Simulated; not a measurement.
# Charge state +3 of V_N in GaN (P6_3mc), part 2 of 2

How does the lattice of GaN (P6_3mc) respond to V_N at charge +3, and which states lie at the filling edge? The model is a cell of 72 host atoms with 1 N taken out.

Plane-wave PAW DFT, r2SCAN and HSE06; relaxation and single points of a defect supercell at fixed charge in a uniform background.

So far. Step 3 (Single point on the relaxed structure): Under r2SCAN at the first k-point of a 2×2×2 shifted mesh, the highest filled state is spread over 35 of 71 atoms, and the lowest empty one, 1.83 eV above it, is spread over 12 of 71 atoms.

## 4. Geometry, HSE06

Level of this step: plane-wave PAW DFT, HSE06; relaxation of all atoms of a supercell at fixed charge in a uniform background; PAW set soft_1.

A change of functional changes the forces, most of all where a carrier localises, so the structure is relaxed again under HSE06.

The sampling is now one point at (¼, ¼, ¼).

File qp3.hrelax/input.yaml:

```yaml
crystal:
  checkpoint: "../qp3.relax.run"
  host: checkpoint
total_charge: 3
basis:
  ecutwfc: 420
  xc_grid: 2
hamiltonian:
  xc: hse06
  pseudopotentials: { kind: paw, paw: { folder: soft_1 } }
kpoints:
  mp_grid: { grid: [1, 1, 1], shift: [0.25, 0.25, 0.25] }
scf:
  occupations: { method: fixed }
  max_iter: 80
output:
  forces: true
  charged_corrections:
    epsilon: [5.83, 5.83, 6.02]
    static_epsilon: [10.1, 10.1, 11.19]
    defect_position: [0.555556, 0.444444, 0.437947]
relax:
  f_tol: 0.03
  max_steps: 40
  escape_saddle: false
checkpoint:
  write: "../qp3.hrelax.run"
  compress: false
  write_wavefunctions: true
  write_every: 100000
```

Launch:

```sh
> dft run input.yaml --threads 32 --pin off --max-ram 84787MiB --backend cuda --events-out ev --progress --plain --runs-dir out --max-vram 78GiB
```

Numbers of over 12 decimals in the logs are rounded to 6 here.

Log:

```text
[...]
Warning: kpoints.mp_grid.shift: disabling space-group detection — at a shift other than 0 and half a step a hybrid functional's run that is held to the crystal's symmetry can end above its lowest state, and by default nothing tells of it, so the full k-mesh [...]
[...]
exact exchange: scf.exx.singularity resolves to wigner_seitz, which cuts the screened interaction at the faces of the exchange supercell's Wigner-Seitz cell, so that each pair interacts once, at the shortest of its separations (the periodic images that this [...]
[...]
davidson cushion auto → on  (no smearing: the cushion is to keep the highest requested band from converging to the state above it; pin scf.eigensolver.cushion to override)
[...]
Crystal: 71 atoms, lattice volume = 818.845 Å³
Basis set: ecut = 420 eV, 15995 PW (Γ), exchange–correlation on 128×128×144 points (8 copies of the dense FFT grid, shifted against one another)
[...]
Free energy (F): -149708.233275 eV
[...]
Internal energy: -149708.233275 eV  (E = F + TS)
E sigma→0 (E₀):  -149708.233275 eV
Fermi energy:    8.467959 eV
[...]
--- Forces (eV/Å), atoms counted from 1 ---
  atom   1  Ga     0.00223711     0.00333465    -0.00491909
  atom   2  Ga    -0.00049340    -0.00091506    -0.00337392
  atom   3  N      0.00407305    -0.00478233     0.00798305
  [... 3 atoms left out ...]
  [... 65 more lines of this table ...]
  max |Σ_I F_I| component: 1.62e-3 eV/Å
[...]
--- Band table (eV) ---
[...]
guard bands above this table: 36 of the run's 391 bands. The solve was not asked for them (output.publish_guard_bands: true or output.eigenvalues: true publishes all)
--- Relaxed structure (3 steps of the walk, 3 accepted, 0 SCFs on fresh bases) ---
  F+E_penalty+E_count = -149708.23327459 eV   max|allowed force component| = 1.290e-2 eV/Å
  atoms:
    - { symbol: Ga, position: [0.220640, 0.110520, 0.246362] }
    - { symbol: Ga, position: [0.108632, 0.221241, 0.501534] }
    - { symbol: N, position: [0.222041, 0.113229, 0.436158] }
    [... 3 atoms left out ...]
  [... 65 more lines of this table ...]
```

It took 17 s on 1 × NVIDIA GB200 with 32 threads of Arm Neoverse V2, shared host; peak memory 2.5 GiB; 69 s of CPU time.

Step by step:

| step | energy less that of the first step (eV) | largest force component (eV/Å) |
| --- | --- | --- |
| 1 | 0.0000 | 0.1504 |
| 2 | -0.0048 | 0.0449 |
| 3 | -0.0056 | 0.0129 |

The atoms that moved most (Å):

| atom | dx | dy | dz | length |
| --- | --- | --- | --- | --- |
| Ga33 | 0.000 | 0.000 | -0.024 | 0.024 |
| Ga26 | 0.000 | -0.013 | 0.007 | 0.015 |
| Ga34 | -0.011 | 0.006 | 0.007 | 0.015 |
| Ga57 | 0.011 | 0.006 | 0.007 | 0.015 |
| N38 | 0.000 | 0.000 | 0.005 | 0.005 |

The largest force component ends at 0.0129 eV/Å, within the tolerance of 0.03 eV/Å. The energy fell by 0.01 eV.

Neighbours of the ideal centre at the end:

| atom | distance (Å) |
| --- | --- |
| Ga26 | 2.331 |
| Ga57 | 2.333 |
| Ga34 | 2.335 |
| Ga33 | 2.432 |
| N27 | 3.172 |
| N58 | 3.172 |
| N3 | 3.174 |
| N66 | 3.176 |
| N11 | 3.177 |
| N42 | 3.178 |
| N39 | 3.189 |
| N32 | 3.191 |
| N63 | 3.193 |
| N35 | 3.195 |
| N28 | 3.198 |
| N59 | 3.199 |

## 5. Single point on the relaxed structure

This run also reports how far each state near the gap is spread.

File qp3.hyb/input.yaml:

```yaml
crystal:
  checkpoint: "../qp3.hrelax.run"
  host: checkpoint
total_charge: 3
basis:
  ecutwfc: 420
  xc_grid: 2
hamiltonian:
  xc: hse06
  pseudopotentials: { kind: paw, paw: { folder: soft_1 } }
kpoints:
  mp_grid: { grid: [1, 1, 1], shift: [0.25, 0.25, 0.25] }
scf:
  occupations: { method: fixed }
  max_iter: 80
output:
  forces: true
  charged_corrections:
    epsilon: [5.83, 5.83, 6.02]
    static_epsilon: [10.1, 10.1, 11.19]
    defect_position: [0.555556, 0.444444, 0.437947]
  eigenvalues: true
  eigenstates: { localisation: true }
checkpoint:
  read: "../qp3.hrelax.run"
  write: "../qp3.hyb.run"
  compress: false
  write_wavefunctions: false
  write_every: 100000
```

Log:

```text
[...]
GPU FFT provider: cuFFT
GPU libraries: cuBLAS 13.8.1, cuFFT 12.4.0, cuSOLVER 12.3.2
[...]
Crystal: 71 atoms, lattice volume = 818.845 Å³
Basis set: ecut = 420 eV, 15995 PW (Γ), exchange–correlation on 128×128×144 points (8 copies of the dense FFT grid, shifted against one another)
Bands: 391, of which v1, the nominal top of the filled ones, is band 320 counted from 1 (319 counted from 0)
Symmetry: 1 space group operations
k-points: 1
[...]
GPU buffer pool allocated for 294912 grid points (all kernels)
GPU transforms: local potential and band sums: pruned to the plane-wave sphere, on 64×64×72
[...]
Exchange kernel: α = 0.2500, screened, ω = 0.2079 Å⁻¹, Wigner–Seitz truncation, v(0) = 874.4011 eV·Å³, q-mesh 1×1×1, nearest image of the exchange supercell L = 9.55 Å, pair-density grid 45×45×48, without the augmentation charges, whose exchange is taken in [...]
Frozen-core exchange: fock
[...]
SCF iter   2: F=-149708.233275 eV  HF=-149708.233275 eV  |Δ(HF+E_count)|=   1.22e-9  Δρ=5.52e-7  dr2=5.42e-9 sched 1.00e-12)  Hψ=942
SCF 1 converged in 2 iterations: F = -149708.233275 eV  dr2 = 5.42e-9
  Residual-converged pass: ⟨swp⟩=2.0  Hψ=790  notcnv=0  max |occ|·‖R‖ = 2.3e-6 eV (tolerance 6.7e-6 eV)  dr2=5.70e-9  dr2_onsite=2.15e-10  max |Δocc| = 0.0e0
[...]
hybrid outer 1: dexx = +1.369e-9 eV, tail = 1.14e-8 eV
[...]
SCF 2 converged in 3 iterations: F = -149708.233275 eV  dr2 = 7.93e-11
[...]
Free energy (F): -149708.233275 eV
[...]
Internal energy: -149708.233275 eV  (E = F + TS)
E sigma→0 (E₀):  -149708.233275 eV
Fermi energy:    8.467956 eV
[...]
--- Forces (eV/Å), atoms counted from 1 ---
  atom   1  Ga     0.00241810     0.00351968    -0.00490931
  atom   2  Ga    -0.00028740    -0.00084939    -0.00339706
  atom   3  N      0.00413187    -0.00475212     0.00803596
  [... 3 atoms left out ...]
  [... 65 more lines of this table ...]
  max |Σ_I F_I| component: 7.85e-6 eV/Å
[...]
--- Band table (eV) ---
[...]
```

Wall time 6.7 s (1 × NVIDIA GB200 with 32 threads); peak memory 2.4 GiB; 36 s of CPU time.

Under HSE06 at one point at (¼, ¼, ¼), the highest filled state is spread over 35 of 71 atoms, and the lowest empty one, 2.71 eV above it, is spread over 11 of 71 atoms.

From the caveats of place-levels on the HSE06 run of this state at one point at (¼, ¼, ¼), each cut to its opening words:

- charge +3: how wide its charge is, is not read beside other atoms or cores, and a band state would take no correction
- charge +3: its alignment with the host at atomic sites is doubtful: the mean over the far sites moves by -0.1344 eV from their farther parts to their nearer, more than [...]
- charge +3: its displacements don't fall off away from the defect: farther atoms stand 0.013 Å off the host's places

## 6. Results

```json
{
  "charge": "+3",
  "total moment": "none, the run has no spin polarisation",
  "energy gained in the first finished relaxation of this state as set up": "3.64 eV, from the randomly displaced start",
  "largest displacement from the ideal sites (HSE06)": "0.47 Å, counted against the far atoms",
  "atoms nearest to the centre (HSE06)": "Ga 2.33, Ga 2.33, Ga 2.33, Ga 2.43, N 3.17, N 3.17, N 3.17, N 3.18, N 3.18, N 3.18, N 3.19, N 3.19, N 3.19, N 3.19 Å",
  "correction by place-levels, image charge and alignment (HSE06)": "1.35 eV",
  "highest filled state at the first k-point (r2SCAN, 2×2×2 shifted mesh)": "spread over 35 of 71 atoms",
  "lowest empty state at the first k-point (r2SCAN, 2×2×2 shifted mesh)": "1.83 eV above it, spread over 12 of 71 atoms",
  "highest filled state at the first k-point (HSE06, one point at (¼, ¼, ¼))": "spread over 35 of 71 atoms",
  "lowest empty state at the first k-point (HSE06, one point at (¼, ¼, ¼))": "2.71 eV above it, spread over 11 of 71 atoms"
}
```

What this shows: At charge +3 the cell relaxes by 3.64 eV from its start (a figure that depends in part on that start) in its first finished relaxation; after the last one (HSE06) atoms stand up to 0.47 Å from the ideal sites; at the first k-point (r2SCAN, 2×2×2 shifted mesh) the highest filled state is spread over 35 of 71 atoms and the lowest empty one lies 1.83 eV above it. place-levels (HSE06) holds charge +3 at 0 μB, and puts (+3/+2) at 0.44 eV above the valence top, with a gap of 3.20 eV. The energy fell by 3.644 eV from the randomly displaced start; against the sites as typed, Ga33 ends farthest off, by 0.45 Å, once the mean shift is taken out. Under HSE06, from the first step to the last the energy fell by 0.006 eV, and the largest move was 0.024 Å (Ga33). What this leaves open (HSE06 results): one k-point off the zone centre stands for the whole zone.

[Logs are printed without paths, hosts, clocks, repeated set-up lines and the standing remarks that a program may print on its own settings, such as how far it seeks lower states.]

[Hosts, paths, dates, database ids (printed as entryN), source tags and the programs' standing remarks are cut or masked in the printed files.]

[A defect's name tells the site on which it was built; relaxed atoms can leave that site.]

[For some hosts the program warned that the k-mesh of the response run may be too coarse for force constants and the static dielectric constant; such warnings are not shown here.]
